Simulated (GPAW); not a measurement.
**Energy-loss spectra of Ti2B at finite momentum**

Aim: the loss function of Ti2B against energy and momentum transfer, as electron energy-loss or inelastic X-ray scattering sees it.

Method: DFT, PBE, plane-wave PAW (GPAW data sets), scalar-relativistic, RPA, finite momentum transfer, in GPAW 26.7.0.

## 1. The starting structure

It takes space group I4/mcm (No. 140, tetragonal). Conventional cell: a = 5.658 Å, b = 5.658 Å, c = 4.737 Å, α = 90.00°, β = 90.00°, γ = 90.00°. Ti has 4 B at 2.42 Å and 1 Ti at 2.63 Å nearest. B has 2 B at 2.37 Å and 8 Ti at 2.42 Å nearest. Farther neighbours are not listed.

## 2. Ground state

First the ground state: is it a metal or has it a gap?

This step: DFT, PBE, plane-wave PAW (GPAW data sets), scalar-relativistic, ground state (GPAW 26.7.0).

gs.py

```python
from ase import Atoms
from ase.dft.bandgap import bandgap
from gpaw import GPAW, PW, FermiDirac

atoms = Atoms(['Ti', 'Ti', 'Ti', 'Ti', 'B', 'B'],
              cell=[[-2.82906900, 2.82906900, 2.36826500],
                    [2.82906900, -2.82906900, 2.36826500],
                    [2.82906900, 2.82906900, -2.36826500]],
              scaled_positions=[[0.16440000, 0.33560000, 0.50000000],
                                [0.83560000, 0.66440000, 0.50000000],
                                [0.33560000, 0.83560000, 0.17120000],
                                [0.66440000, 0.16440000, 0.82880000],
                                [0.25000000, 0.25000000, 0.00000000],
                                [0.75000000, 0.75000000, 0.00000000]],
              pbc=[True, True, True])
atoms.calc = GPAW(mode=PW(450), xc='PBE', kpts={'size': (6, 6, 6), 'gamma': True},
                  occupations=FermiDirac(0.05), maxiter=150, txt='gs.txt')
print('energy (eV)', atoms.get_potential_energy())
print('Fermi level (eV)', atoms.calc.get_fermi_level())
print('valence electrons', atoms.calc.get_number_of_electrons())
print('gap (eV)', bandgap(atoms.calc, output=None)[0])
print('direct gap (eV)', bandgap(atoms.calc, direct=True, output=None)[0])
atoms.calc.write('gs.gpw')
```

Command:

```console
$ OMP_NUM_THREADS=1 python gs.py
```

Numbers of over 12 decimals in the logs are rounded to 6 here.

What it wrote:

```text
__  _  _
 | _ |_)|_||  |
 |__||  | ||/\| - 26.7.0

Versions:
  Python: 3.12.14
  ASE:    3.29.0
  Numpy:  2.5.5
  Scipy:  1.18.1
  Libxc:  7.0.0

Input parameters:
  mode=PW(ecut=450.000000),
  kpts=MonkhorstPack(size=(6, 6, 6), gamma=True),
  maxiter=150,
  occupations=Occupations(name='fermi-dirac', width=0.05, fixmagmom=False),
  xc=XC(name='PBE')

Diagonalizing LCAO Hamiltonian
Converting LCAO to pw mode

[...]
|          0 |       -47.095 |     2.000 |
|        ... |               |           |
|         19 |         6.641 |     2.000 |
|         20 |         7.209 |     2.000 |
[...]
|         34 |        12.480 |     0.000 |
|        ... |               |           |
|         36 |        12.929 |     0.000 |

No gap
No difference between direct/indirect transitions

--- standard output ---
energy (eV) -42.297346
Fermi level (eV) 9.033807
valence electrons 54.0
gap (eV) 0.0
direct gap (eV) 0.0
[key lines of the parts left out:]
Converged in 10 steps
Free energy:     -42.324403
dipole moment: (-8.713883, -8.713883, 7.294550)  # |e|*Ang
```

Elapsed: 42 s, on 1 thread of Arm Neoverse V2, shared host; peak memory 0.21 GiB.

Read-outs, printed or worked out from the files:

- energy: -42.30 eV
- Fermi energy: 9.034 eV
- electrons: 54

There are states at the Fermi level within the smearing, so the occupations stay smeared.

## 3. Bands for the response

The response needs many more empty bands than the density does.

This step: DFT, PBE, plane-wave PAW (GPAW data sets), scalar-relativistic, bands at fixed density (GPAW 26.7.0).

nscf.py

```python
from ase.dft.bandgap import bandgap
from gpaw import GPAW, FermiDirac

calc = GPAW('gs.gpw').fixed_density(kpts={'size': (10, 10, 10), 'gamma': True}, nbands=67, convergence={'bands': 61},
                                    occupations=FermiDirac(0.05), txt='nscf.txt')
print('gap (eV)', bandgap(calc, output=None)[0])
print('direct gap (eV)', bandgap(calc, direct=True, output=None)[0])
calc.write('full.gpw', mode='all')
```

Command:

```console
$ OMP_NUM_THREADS=1 python nscf.py
```

What it wrote:

```text
Diagonalizing LCAO Hamiltonian
Converting LCAO to pw mode
convergence criteria:
- Maximum integral of absolute [eigenst]ate change: 4e-08 eV^2 / valence electron
maximum number of iterations: 150

SCF iterations
|iter     |      energy | eigst |  dens |
|iter:   1||             | +1.87 |       |
|iter:   2||             | +0.61 |       |
|iter:   3||             | -0.31 |       |
[...]
|iter:  10||             | -6.76 |       |
|iter:  11||             | -7.39 |       |
|iter:  12||             | -7.82c|       |
SCF steps: 12
  __  _  _
 | _ |_)|_||  |
 |__||  | ||/\| - 26.7.0

Versions:
  Python: 3.12.14
  ASE:    3.29.0
  Numpy:  2.5.5
  Scipy:  1.18.1
  Libxc:  7.0.0

Input parameters:
  mode=PW(ecut=450.000000),
  convergence={'bands': 61},
  gpts=array([24, 24, 24]),
  kpts=MonkhorstPack(size=(10, 10, 10), gamma=True),
  maxiter=150,
  nbands=67,
  occupations=Occupations(name='fermi-dirac', width=0.05, fixmagmom=False),
  parallel={},
  xc=XC(name='PBE')

--- standard output ---
gap (eV) 0.0
direct gap (eV) 0.0
```

The job ended after 5.3 min (1 thread; peak memory 0.5 GiB).

## 4. Loss at finite momentum

The inverse dielectric function at finite momentum is what electrons and inelastic X-rays measure.

This step: DFT, PBE, plane-wave PAW (GPAW data sets), scalar-relativistic, RPA, finite momentum transfer (GPAW 26.7.0).

eels.py

```python
import numpy as np
from gpaw.response.df import DielectricFunction

df = DielectricFunction('full.gpw', frequencies={'type': 'nonlinear', 'domega0': 0.03, 'omega2': 8},
                        ecut=50,
                        eta=0.05,
                        nbands=61,
                        txt='df.txt')
for i, q_c in enumerate([[0.1000000000, 0.0000000000, 0.0000000000], [0.2000000000, 0.0000000000, 0.0000000000], [0.4000000000, 0.0000000000, 0.0000000000], [0.5000000000, 0.0000000000, 0.0000000000]]):
    df.get_eels_spectrum(xc='RPA', q_c=np.array(q_c), filename=f'eels_{i}.csv')
```

Command:

```console
$ OMP_NUM_THREADS=1 python eels.py
```

What it wrote:

```text
Using integrator: PointIntegrator
NonLinearFrequencyDescriptor(from 0.000 to 78.754 eV, 518 points)
Nonperiodic BCs:  [False False False]
Using integrator: PointIntegrator
NonLinearFrequencyDescriptor(from 0.000 to 78.754 eV, 518 points)
Nonperiodic BCs:  [False False False]
Using integrator: PointIntegrator

Calculating chi0 body with:
    Ground state adapter containing:
    Number of spins: 1
    Number of kpoints: 1000
    Number of irreducible kpoints: 144
    Number of completely occupied states: 22
    Number of partially occupied states: 30

    Linear response parametrization:
    q_c: [0.1, 0.0, 0.0]
    Number of frequency points: 518
    Planewave cutoff: 50.0
    Number of bands: 61
    Number of planewaves: 66
    Broadening (eta): 0.05

Integrating chi0 body.

Symmetries of q_c:
    Direct symmetries (Uq -> q): 1
    Indirect symmetries (TUq -> q): 0
In total 1 allowed symmetries.

  ( 1  0  0)
  ( 0  1  0)
  ( 0  0  1)

1000 groups of equivalent kpoints. 0.0% reduction.

Integral kind: spectral function
```

It took 14 min on 1 thread; peak memory 0.37 GiB.

This step gave:

```
centre of weight of the strongest loss peak in the window : 20.81 eV
```

The loss function −Im 1/ε(q,E) has structure finer than the step of the table below, so its rows give means over 1 eV, whole bins alone (the curve runs from 0 to 26.8 eV). Peaks (eV: height): q = 0.17 Å⁻¹ 21.1: 4.34; q = 0.35 Å⁻¹ 21.3: 4.06; q = 0.69 Å⁻¹ 22.2: 4.32; q = 0.86 Å⁻¹ 22.6: 4.67.

The momentum lies along (0.00, 0.64, 0.77); shown as far as the bands summed reach, 27 eV; sum at mesh points, not converged in k. The loss function −Im 1/ε(q,E) by energy loss; means over each step:

| energy loss (eV) | q = 0.17 Å⁻¹ | q = 0.35 Å⁻¹ | q = 0.69 Å⁻¹ | q = 0.86 Å⁻¹ |
| --- | --- | --- | --- | --- |
| 1 | 0.0255 | 0.0232 | 0.0272 | 0.0310 |
| 2 | 0.0609 | 0.0592 | 0.0572 | 0.0634 |
| 3 | 0.0763 | 0.0766 | 0.0760 | 0.0750 |
| 4 | 0.0809 | 0.0816 | 0.0835 | 0.0846 |
| 5 | 0.0907 | 0.0912 | 0.0952 | 0.0975 |
| 6 | 0.111 | 0.121 | 0.137 | 0.137 |
| 7 | 0.143 | 0.173 | 0.207 | 0.206 |
| 8 | 0.154 | 0.162 | 0.220 | 0.227 |
| 9 | 0.304 | 0.265 | 0.229 | 0.248 |
| 10 | 0.317 | 0.333 | 0.299 | 0.293 |
| 11 | 0.332 | 0.348 | 0.397 | 0.382 |
| 12 | 0.316 | 0.312 | 0.341 | 0.368 |
| 13 | 0.399 | 0.396 | 0.391 | 0.398 |
| 14 | 0.479 | 0.479 | 0.476 | 0.477 |
| 15 | 0.503 | 0.522 | 0.516 | 0.490 |
| 16 | 0.632 | 0.625 | 0.586 | 0.568 |
| 17 | 0.900 | 0.842 | 0.763 | 0.747 |
| 18 | 1.24 | 1.25 | 1.14 | 1.02 |
| 19 | 2.20 | 1.89 | 1.39 | 1.20 |
| 20 | 3.16 | 2.77 | 1.74 | 1.41 |
| 21 | 4.09 | 3.83 | 2.24 | 1.72 |
| 22 | 2.77 | 3.22 | 3.87 | 3.21 |
| 23 | 1.75 | 1.82 | 2.97 | 3.73 |
| 24 | 0.798 | 0.899 | 0.999 | 1.10 |
| 25 | 0.329 | 0.300 | 0.305 | 0.318 |
| 26 | 0.156 | 0.145 | 0.137 | 0.137 |

## 5. Loss with ALDA

ALDA on top of RPA lets exchange and correlation respond too.

This step: DFT, PBE, plane-wave PAW (GPAW data sets), scalar-relativistic, linear-response TDDFT with the ALDA kernel, finite momentum transfer (GPAW 26.7.0).

eels.py

```python
import numpy as np
from gpaw.response.df import DielectricFunction

df = DielectricFunction('full.gpw', frequencies={'type': 'nonlinear', 'domega0': 0.03, 'omega2': 8},
                        ecut=50,
                        eta=0.05,
                        nbands=61,
                        txt='df.txt')
for i, q_c in enumerate([[0.2000000000, 0.0000000000, 0.0000000000], [0.5000000000, 0.0000000000, 0.0000000000]]):
    df.get_eels_spectrum(xc='ALDA', q_c=np.array(q_c), filename=f'eels_{i}.csv')
```

Command:

```console
$ OMP_NUM_THREADS=1 python eels.py
```

What it wrote:

```text
Using integrator: PointIntegrator
NonLinearFrequencyDescriptor(from 0.000 to 78.754 eV, 518 points)
Nonperiodic BCs:  [False False False]
Using integrator: PointIntegrator
NonLinearFrequencyDescriptor(from 0.000 to 78.754 eV, 518 points)
Nonperiodic BCs:  [False False False]
Using integrator: PointIntegrator

Calculating chi0 body with:
    Ground state adapter containing:
    Number of spins: 1
    Number of kpoints: 1000
    Number of irreducible kpoints: 144
    Number of completely occupied states: 22
    Number of partially occupied states: 30

    Linear response parametrization:
    q_c: [0.2, 0.0, 0.0]
    Number of frequency points: 518
    Planewave cutoff: 50.0
    Number of bands: 61
    Number of planewaves: 62
    Broadening (eta): 0.05

Integrating chi0 body.

Symmetries of q_c:
    Direct symmetries (Uq -> q): 1
    Indirect symmetries (TUq -> q): 0
In total 1 allowed symmetries.

  ( 1  0  0)
  ( 0  1  0)
  ( 0  0  1)

1000 groups of equivalent kpoints. 0.0% reduction.

Integral kind: spectral function
```

Elapsed: 5.9 min, on 1 thread; peak memory 0.75 GiB.

This step gave:

| Property | Result |
| --- | --- |
| centre of weight of the strongest loss peak in the window | 20.90 eV |

The momentum lies along (0.00, 0.64, 0.77); shown as far as the bands summed reach, 27 eV; sum at mesh points, not converged in k. Table of loss function −Im 1/ε(q,E) by energy loss; read off at these points:

| energy loss (eV) | q = 0.35 Å⁻¹ | q = 0.86 Å⁻¹ |
| --- | --- | --- |
| 0.00 | 0 | 0 |
| 0.50 | 0.00885 | 0.0177 |
| 1.00 | 0.0189 | 0.0352 |
| 1.50 | 0.0481 | 0.0478 |
| 2.00 | 0.0610 | 0.0729 |
| 2.50 | 0.0647 | 0.0778 |
| 3.00 | 0.0778 | 0.0751 |
| 3.50 | 0.0832 | 0.0883 |
| 4.00 | 0.0826 | 0.0869 |
| 4.50 | 0.0829 | 0.0917 |
| 5.00 | 0.0904 | 0.100 |
| 5.50 | 0.108 | 0.132 |
| 6.00 | 0.116 | 0.141 |
| 6.50 | 0.149 | 0.186 |
| 7.00 | 0.187 | 0.228 |
| 7.50 | 0.180 | 0.245 |
| 8.00 | 0.155 | 0.235 |
| 8.50 | 0.168 | 0.232 |
| 9.00 | 0.267 | 0.272 |
| 9.50 | 0.362 | 0.279 |
| 10.00 | 0.327 | 0.317 |
| 10.50 | 0.352 | 0.368 |
| 11.00 | 0.370 | 0.424 |
| 11.50 | 0.334 | 0.442 |
| 12.00 | 0.308 | 0.373 |
| 12.50 | 0.361 | 0.404 |
| 13.00 | 0.402 | 0.407 |
| 13.50 | 0.455 | 0.488 |
| 14.00 | 0.508 | 0.507 |
| 14.50 | 0.502 | 0.498 |
| 15.00 | 0.514 | 0.562 |
| 15.50 | 0.577 | 0.555 |
| 16.00 | 0.628 | 0.627 |
| 16.50 | 0.790 | 0.722 |
| 17.00 | 0.869 | 0.823 |
| 17.50 | 0.997 | 0.967 |
| 18.00 | 1.34 | 1.12 |
| 18.50 | 1.73 | 1.29 |
| 19.00 | 2.01 | 1.30 |
| 19.50 | 2.40 | 1.39 |
| 20.00 | 2.99 | 1.52 |
| 20.50 | 3.55 | 1.75 |
| 20.82 | 3.86 | 1.94 |
| 21.00 | 3.77 | 1.92 |
| 21.50 | 3.63 | 2.44 |
| 22.00 | 2.81 | 3.92 |
| 22.30 | 2.34 | 4.69 |
| 22.50 | 2.08 | 4.41 |
| 23.00 | 1.43 | 2.55 |
| 23.50 | 0.951 | 1.06 |
| 24.00 | 0.577 | 0.589 |
| 24.50 | 0.335 | 0.324 |
| 25.00 | 0.201 | 0.193 |
| 25.50 | 0.146 | 0.132 |
| 26.00 | 0.107 | 0.0984 |
| 26.50 | 0.0845 | 0.0760 |

The loss function −Im 1/ε(q,E) (q = 0.35 Å⁻¹) has its highest peak at 20.8 eV.

## 6. Results

* centre of weight of the strongest loss peak in the window (loss at finite momentum, q = 0.17 per Å): 20.8 eV
* centre of weight of the strongest loss peak in the window (loss with ALDA, q = 0.35 per Å): 20.9 eV

**Reading.** At q = 0.17 Å⁻¹ the loss function has distinct maxima near 21.1 eV. Loss at finite momentum: the centre of weight of the main loss peak, taken over the points above half height, moves from 20.8 eV at q = 0.17 Å⁻¹ to 22.6 eV at 0.86 Å⁻¹. Heights and fine structure depend on the k-mesh and the broadening typed. The window ends at 27 eV, and stronger loss can lie above it. 

[Machine, clock and banner lines and Python warnings are left out of the logs.]

[Logs are printed without paths, hosts, clocks, repeated set-up lines and the standing remarks that a program may print on its own settings, such as how far it seeks lower states.]

[Hosts, paths, dates, database ids (printed as entryN), source tags and the programs' standing remarks are cut or masked in the printed files.]
